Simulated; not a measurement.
# How many bands does the GW gap of ZnIn2S4 (Fd-3m) need?, part 2 of 2

How do accuracy and time trade against each other in G0W0 on ZnIn2S4 (Fd-3m)?

G0W0 on LDA, plane waves, PAW. Known limits of the many-body steps: not at the basis limit; no spin-orbit coupling; coarse k mesh.

So far. Step 4 (999 empty bands, screening to 130 eV): Against the run with 2×2×2 mesh, 464 empty bands, screening to 78 eV, the gap moves by −0.02 eV.

**5. Changing the frequency model: 2×2×2 mesh, 999 empty bands, screening to 130 eV, plasmon pole**

A plasmon pole stands in for the full frequency dependence of the screening; this run shows what that costs in accuracy.

Contents of input.yaml:

```yaml
crystal:
  lattice:
    - [0.0, 5.295, 5.295]
    - [5.295, 0.0, 5.295]
    - [5.295, 5.295, 0.0]
  atoms:
    - { symbol: Zn, position: [0.5, 0.5, 0.5] }
    - { symbol: Zn, position: [0.75, 0.75, 0.75] }
    - { symbol: In, position: [0.125, 0.125, 0.125] }
    - { symbol: In, position: [0.625, 0.125, 0.125] }
    - { symbol: In, position: [0.125, 0.125, 0.625] }
    - { symbol: In, position: [0.125, 0.625, 0.125] }
    - { symbol: S, position: [0.3710358026, 0.3710358026, 0.3710358026] }
    - { symbol: S, position: [0.3631074077, 0.8789641974, 0.8789641974] }
    - { symbol: S, position: [0.3710358026, 0.3710358026, 0.8868925923] }
    - { symbol: S, position: [0.8789641974, 0.3631074077, 0.8789641974] }
    - { symbol: S, position: [0.8868925923, 0.3710358026, 0.3710358026] }
    - { symbol: S, position: [0.8789641974, 0.8789641974, 0.8789641974] }
    - { symbol: S, position: [0.3710358026, 0.8868925923, 0.3710358026] }
    - { symbol: S, position: [0.8789641974, 0.8789641974, 0.3631074077] }
kpoints:
  mp_grid: { grid: [2, 2, 2] }
hamiltonian:
  xc: lda
scf:
  occupations: { method: fixed }
gw:
  n_empty_bands: 999
  ecut_chi: 130.0
  qp_bands: [v4, c4]
  qp_kpoints: band_edges
  screening: { model: godby_needs }
```

Launch:

```
dft run input.yaml --threads 3 --pin off --max-ram 92160MiB --backend cuda --events-out ev --progress --plain --runs-dir out --devices 1 --max-vram 13GiB
```

Numbers of over 12 decimals in the logs are rounded to 6 here.

What it wrote:

```text
GPUs: using 1 of 1 available (devices: 1).
[...]
GPU FFT provider: cuFFT
GPU libraries: cuBLAS 13.8.2, cuFFT 12.4.0, cuSOLVER 12.3.4
Crystal: 14 atoms, lattice volume = 296.912 Å³
Basis set: ecut = 420 eV, 5817 PW (Γ)
Bands: 76, of which v1, the nominal top of the filled ones, is band 62 counted from 1 (61 counted from 0)
Symmetry: 48 space group operations
[...]
k-points: 3 of 8
[...]
0    66      7.9954    -9.8867    -3.6424   -13.9809  0.7995     8.4482     8.4472  root
[...]
2    63      9.6015   -10.9593    -4.1490   -15.7304  0.7908    10.2264    10.2236  root
     2    64      9.6015   -10.9593    -4.1490   -15.7304  0.7908    10.2264    10.2236  root
     2    65      9.9439   -10.9879    -4.2019   -15.8316  0.7868    10.5887    10.5856  root
     2    66      9.9439   -10.9879    -4.2019   -15.8316  0.7868    10.5887    10.5856  root
[key lines of the parts left out:]
SCF converged after 8 iterations
Free energy (F): -35285.924213 eV
Fermi energy:    6.455378 eV
```

Run time: 19 s. Hardware: 1 × NVIDIA H100 80GB HBM3 (shared by 6 runs) with 3 threads of AMD EPYC 7R13 (Zen 3), shared host; peak memory 2.6 GiB; 28 s of CPU time.

Numbers from this step:

```yaml
bands_summed: 1061
plasmon_pole_fit_frequency: 24.00 eV
rpa_eps_infinity_on_this_mesh_eigenvalues: 13.05, 13.05, 13.05
plane_waves_in_the_screening_matrix: 965
g0w0_gap_on_the_mesh: 2.183 eV
k_of_the_valence_top: 0, 0, -0.5
k_of_the_conduction_bottom: 0, 0, 0
starting_gap_on_the_mesh: 1.124 eV
least_direct_g0w0_gap_on_the_computed_points: 2.258 eV
```

Against the run with 2×2×2 mesh, 999 empty bands, screening to 130 eV, the gap moves by +0.05 eV.

**6. Changing the files and raising the bands: 2×2×2 mesh, 1481 empty bands, screening to 169 eV, hard PAW files**

Other atomic data (hard PAW) test the pseudisation: the cutoff goes from 420 to 710 eV and the valence electrons from 124 to 172, which opens shells that were frozen. Bands and screening cutoff change too, so the step is no clean test of the files.

Changes to input.yaml since step 5:

```diff
@@ -24,2 +24,3 @@
   xc: lda
+  pseudopotentials: { kind: paw, source: dft }
 scf:
@@ -27,6 +28,6 @@
 gw:
-  n_empty_bands: 999
-  ecut_chi: 130.0
+  n_empty_bands: 1481
+  ecut_chi: 169.0
   qp_bands: [v4, c4]
   qp_kpoints: band_edges
-  screening: { model: godby_needs }
+  screening: { model: contour_deformation }
```

What it wrote:

```text
GPUs: using 1 of 1 available (devices: 1).
[...]
GPU FFT provider: cuFFT
GPU libraries: cuBLAS 13.8.2, cuFFT 12.4.0, cuSOLVER 12.3.4
Crystal: 14 atoms, lattice volume = 296.912 Å³
Basis set: ecut = 710 eV, 12675 PW (Γ)
Bands: 104, of which v1, the nominal top of the filled ones, is band 86 counted from 1 (85 counted from 0)
Symmetry: 48 space group operations
[...]
k-points: 3 of 8
[...]
0    90      8.9979    -9.8873    -3.7589   -13.9839  0.7715     9.3381     9.3356  root
[...]
2    87     10.6043   -10.9643    -4.3232   -15.7374  0.7575    11.0598    11.0542  root
     2    88     10.6043   -10.9643    -4.3232   -15.7374  0.7575    11.0598    11.0542  root
     2    89     10.9467   -10.9883    -4.3964   -15.8343  0.7509    11.4022    11.3962  root
     2    90     10.9467   -10.9883    -4.3964   -15.8343  0.7509    11.4022    11.3962  root
[key lines of the parts left out:]
SCF converged after 9 iterations
Free energy (F): -57090.991199 eV
Fermi energy:    7.457294 eV
```

Wall time 21 s (1 × NVIDIA H100 80GB HBM3 (shared by 6 runs) with 3 threads); peak memory 3.9 GiB; 30 s of CPU time.

This step gave:

* bands summed: 1567
* RPA ε∞ on this mesh (eigenvalues): 13.03, 13.03, 13.03
* plane waves in the screening matrix: 1459
* G0W0 gap on the mesh: 2.132 eV
* k of the valence top: 0, 0, -0.5
* k of the conduction bottom: 0, 0, 0
* starting gap on the mesh: 1.125 eV
* least direct G0W0 gap on the computed points: 2.209 eV

Against the run with 2×2×2 mesh, 999 empty bands, screening to 130 eV, the gap moves by +0.002 eV.

**7. Side by side**

Times are wall times on 1 × NVIDIA H100 80GB HBM3 (shared by 6 runs) with 3 threads of AMD EPYC 7R13 (Zen 3), shared host, good to a factor of about two.

```csv
mesh,files,frequency,bands summed,cutoff (eV),start (eV),G0W0 (eV),time,host memory (GiB)
2×2×2,default PAW,contour deformation,226,39,1.124,2.157,12 s,1.2
2×2×2,default PAW,contour deformation,526,78,1.124,2.150,17 s,1.5
2×2×2,default PAW,contour deformation,1061,130,1.124,2.130,17 s,2.2
2×2×2,default PAW,plasmon pole,1061,130,1.124,2.183,19 s,2.6
2×2×2,hard PAW,contour deformation,1567,169,1.125,2.132,21 s,3.9
```

The parts of the quasiparticle energy at the two band edges (eV; QP = start + Σx + Σc − Vxc):

```csv
run,edge,start,Σx,Σc,Vxc,Z,QP
226 bands,valence top,6.46,-19.56,2.79,-16.89,0.74,6.58
226 bands,conduction bottom,7.58,-11.10,-3.61,-15.87,0.78,8.73
526 bands,valence top,6.46,-19.56,2.47,-16.89,0.74,6.25
526 bands,conduction bottom,7.58,-11.10,-3.94,-15.87,0.77,8.40
1061 bands,valence top,6.46,-19.56,2.24,-16.89,0.73,6.02
1061 bands,conduction bottom,7.58,-11.10,-4.19,-15.87,0.77,8.15
```

**8. Outcome**

```json
{
  "226 bands, 39 eV": "2.157 eV",
  "526 bands, 78 eV": "2.150 eV",
  "1061 bands, 130 eV": "2.130 eV",
  "estimated limit in bands and cutoff": "2.11 eV",
  "mesh and start": "2×2×2, LDA"
}
```

What this shows: A line in one over the bands through the two highest rungs gives 2.11 eV, −0.02 eV from the top rung; the pair below gives 2.15 eV, so the estimate is still falling. The rungs stand 0.05 eV (226 bands), 0.04 eV (526 bands) and 0.02 eV (1061 bands) from it. From 226 to 1061 bands the gap moves by −0.03 eV. Σc changes by −0.56 eV at the valence top and −0.59 eV at the conduction bottom, so the levels themselves move more than the gap between them. The plasmon-pole model gives +0.05 eV against contour deformation, 5 % of the correction, and saved no time in this program. With hard PAW files and 1567 bands the gap is 2.13 eV; the line for the default PAW files gives 2.12 eV at that count, a difference of +0.01 eV that holds the line's own error too. The 2×2×2 mesh is coarse for this cell (its supercell is 15 Å along the shortest edge). The RPA ε∞ on it, from the LDA start, is 13.05; such meshes misread the long-range screening, most where the gap is narrow. The many-body steps are scalar-relativistic: spin-orbit coupling is not in them.

[Paths, hosts, dates, memory and timing lines, banners, echoed tables and standing remarks are left out of the program output.]

[Logs are printed without paths, hosts, clocks, repeated set-up lines and the standing remarks that a program may print on its own settings, such as how far it seeks lower states.]

[Runs of the session that timed out or met a known fault of the program may be left out.]

[Cells called generated may have been cut or substituted from an entry of the Crystallography Open Database or the Materials Project.]

[Hosts, paths, dates, database ids (printed as entryN), source tags and the programs' standing remarks are cut or masked in the printed files.]
